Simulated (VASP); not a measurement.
# Rock-salt KBr: rise of the band-edge transition energy along Γ–L at a fixed momentum matrix element

A wider gap from a costly functional is often known at Γ before its bands are known elsewhere. To estimate the electron and hole masses one must then decide what to carry over from a cheaper calculation. For rock-salt KBr we carry over the momentum matrix element from PBE, predict the dispersion at the r2SCAN-EpsX gap, and test the prediction against the r2SCAN-EpsX bands.

## From the Bloch equation to two bands

We start from one electron in a local periodic potential,

$$\left[\frac{p^2}{2m_0}+V(\mathbf r)\right]\psi=E\psi .$$

With $\psi=e^{i\mathbf k\cdot\mathbf r}u$ and $\mathbf p\,e^{i\mathbf k\cdot\mathbf r}u=e^{i\mathbf k\cdot\mathbf r}(\mathbf p+\hbar\mathbf k)u$, this becomes

$$\left[\frac{p^2}{2m_0}+V+\frac{\hbar}{m_0}\mathbf k\cdot\mathbf p+\frac{\hbar^2k^2}{2m_0}\right]u=Eu .$$

We expand $u$ in the states at Γ and keep only the s-like conduction state $S$ and the three p-like valence states $X_j$. Spin–orbit coupling is left out. Inversion symmetry removes matrix elements of $\mathbf p$ between states of equal parity, and cubic symmetry gives $\langle S|p_i|X_j\rangle=p_{cv}\delta_{ij}$, with phases chosen to make $p_{cv}$ real. Hence only the combination of p states parallel to $\mathbf k$ couples to $S$; it forms the light-hole band. With

$$P=\frac{\hbar p_{cv}}{m_0},\qquad E_P=\frac{2p_{cv}^2}{m_0},\qquad P^2=E_P\frac{\hbar^2}{2m_0},$$

the coupled pair has the matrix

$$H=\begin{pmatrix}E_0+d(k)&Pk\\Pk&d(k)\end{pmatrix}.$$

Here we have assumed that the diagonal terms $d(k)$, quadratic in $k$, are alike in both bands. The condition $\det(H-E)=0$ gives

$$E_\pm=d(k)+\frac{E_0}{2}\pm\frac12\sqrt{E_0^2+4P^2k^2},$$

so $d(k)$ cancels in the transition energy:

$$T(k)=E_+-E_-=\sqrt{E_0^2+4P^2k^2}.$$

Writing $\varepsilon=\hbar^2k^2/2m_0$, we can extract an effective $E_P$ from one point:

$$E_P=\frac{T^2-E_0^2}{4\varepsilon}.$$

For small $k$ the square root expands to

$$T-E_0\simeq\frac{2P^2k^2}{E_0}=\frac{2E_P}{E_0}\,\varepsilon=\frac{\hbar^2k^2}{2\mu},\qquad \frac{m_0}{\mu}=\frac{2E_P}{E_0},$$

where $\mu$ is the reduced mass of electron and light hole. At fixed $E_P$, a wider gap therefore means a flatter transition energy.

## The numbers for KBr

Superscript A denotes PBE and B denotes r2SCAN-EpsX, both in the same cell. The starting structure of one or more of the runs came from the Crystallography Open Database.

| quantity | symbol | value | unit | origin |
| --- | --- | --- | --- | --- |
| direct gap at Γ, PBE | $E_0^{A}$ | 4.453 | eV | computed [1] |
| first path point along Γ-L | $k_1$ | 0.09182 | 1/Å | computed [1] |
| transition energy from the light-hole to the conduction band at k₁, PBE | $T^{A}(k_1)$ | 4.585 | eV | computed [1] |
| direct gap at Γ, r2SCAN-EpsX | $E_0^{B}$ | 7.494 | eV | computed [2] |
| share of exact exchange in r2SCAN-EpsX, set from the dielectric constant (context) | $a_x$ | 0.38 | – | computed [2] |

[1] Computed: VASP 6.6.1, plane waves and PAW, Kohn-Sham DFT, PBE.

[2] Computed: VASP 6.6.1, plane waves and PAW, Kohn-Sham DFT, r2SCAN-EpsX.

Constants: $\hbar^2/2m_0$ = 3.81 eV Å².

The free-electron energy at the first path point is

$$\varepsilon_1=\frac{\hbar^2k_1^2}{2m_0}=3.81\ \mathrm{eV\,Å^2}\times(0.09182\ \mathrm{Å^{-1}})^2=0.03212\ \mathrm{eV}.$$

The PBE bands then give

$$E_P^{A}=\frac{(4.585\ \mathrm{eV})^2-(4.453\ \mathrm{eV})^2}{4\times0.03212\ \mathrm{eV}}=9.29\ \mathrm{eV}.$$

We keep this value and insert the wider gap. The coupling term is $4\times9.29\times0.03212=1.194\ \mathrm{eV^2}$, so

$$T^{B}(k_1)=\sqrt{(7.494\ \mathrm{eV})^2+1.194\ \mathrm{eV^2}}=7.573\ \mathrm{eV}.$$

The predicted rise is

$$\delta T^{B}=7.573-7.494=0.079\ \mathrm{eV}=79\ \mathrm{meV}.$$

A rigid shift of the conduction band, the scissor correction, would instead preserve the PBE rise:

$$\delta T^{sc}=4.585-4.453=0.132\ \mathrm{eV}=132\ \mathrm{meV}.$$

The reduced masses of the constant-$E_P$ model are

$$\mu^{A}=\frac{4.453}{2\times9.29}\,m_0=0.240\,m_0,\qquad
\mu^{B}=\frac{7.494}{2\times9.29}\,m_0=0.403\,m_0.$$

## Test against the r2SCAN-EpsX bands

The computed r2SCAN-EpsX transition energy rises by 136 meV, or 0.136 eV, at the same point. The inversion used for PBE now gives

$$E_P^{B}=\frac{(7.494\ \mathrm{eV}+0.136\ \mathrm{eV})^2-(7.494\ \mathrm{eV})^2}{4\times0.03212\ \mathrm{eV}}=16.0\ \mathrm{eV}.$$

| quantity | this estimate | held against | unit | estimate less reference |
| --- | --- | --- | --- | --- |
| rise of the transition energy, constant E_P | 79.0 | 136 (a) | meV | −57.0 (−42 %) |
| rise of the transition energy, scissor | 132 | 136 (a) | meV | −4.0 (−2.9 %) |

(a) Full calculation, as in [2].

Constant $E_P$ gives a rise 57 meV too small, a miss of 42 %. The scissor comes within 4 meV. The r2SCAN-EpsX bands were evaluated at zero-weight points added to a coarse self-consistent mesh, so we attach no meaning to that last difference.

## What the miss says about KBr

The effective $E_P$ is clearly larger in r2SCAN-EpsX. This does not by itself show that the matrix element grew, because unequal diagonal terms are folded into the same number. If the conduction term exceeds the valence term by $D\varepsilon$, then

$$T^2=(E_0+D\varepsilon)^2+4E_P\varepsilon,\qquad
E_P^{\mathrm{eff}}=E_P+\frac{DE_0}{2}+\frac{D^2\varepsilon}{4}.$$

A positive $D$ makes the effective value grow with the gap even when $E_P$ and $D$ stay fixed. This effect has a limit, however. For small $k$ the rise is $D\varepsilon+2E_P\varepsilon/E_0$, which must fall as the gap widens unless the direct coupling vanishes. Symmetry allows that coupling, and there is no reason for it to be zero. With an appreciable coupling, fixed parameters can therefore explain part of the miss, but not a rise that stays essentially at its PBE value.

The remaining part points to a change in the $k$-dependent Hamiltonian itself. For a potential that does not merely multiply the wave function,

$$e^{-i\mathbf k\cdot\mathbf r}Ve^{i\mathbf k\cdot\mathbf r}
=V-i[\mathbf k\cdot\mathbf r,V]-\tfrac12[\mathbf k\cdot\mathbf r,[\mathbf k\cdot\mathbf r,V]]+\cdots .$$

The first commutator adds to the velocity and hence to the coupling; the second changes the diagonal terms. Both the exact exchange and the meta-GGA part of r2SCAN-EpsX contribute such terms. One point on one path cannot separate the two parts, nor coupling from diagonal terms, so 16.0 eV is not a measure of the bare momentum matrix element.

The computed transition energies show that, from PBE to r2SCAN-EpsX, the light-hole states, concentrated on the bromide ions, are lowered relative to the conduction band by nearly the same amount at Γ and at $k_1$. The gap opens with little change in the dispersion of the transition energy. For this pair of functionals and this part of Γ–L, the PBE dispersion is the better quantity to carry over, and the increase of the reduced mass to $0.403\,m_0$ should not be adopted.

Wall times in the study that this comes from, which may hold more runs than are used here (VASP, KBr, 2 atoms, cutoff 350 eV), all on 4 MPI ranks of Intel Xeon Platinum 8375C at 2.90GHz (Ice Lake), shared host:

| run | level | k-mesh | wall time |
| --- | --- | --- | --- |
| relaxation of atoms | LDA | 6×6×6 | 3.2 s |
| SCF and bands | PBE | 6×6×6 | 14 s |
| SCF and bands | – | 4×4×4 | 3.2 min |
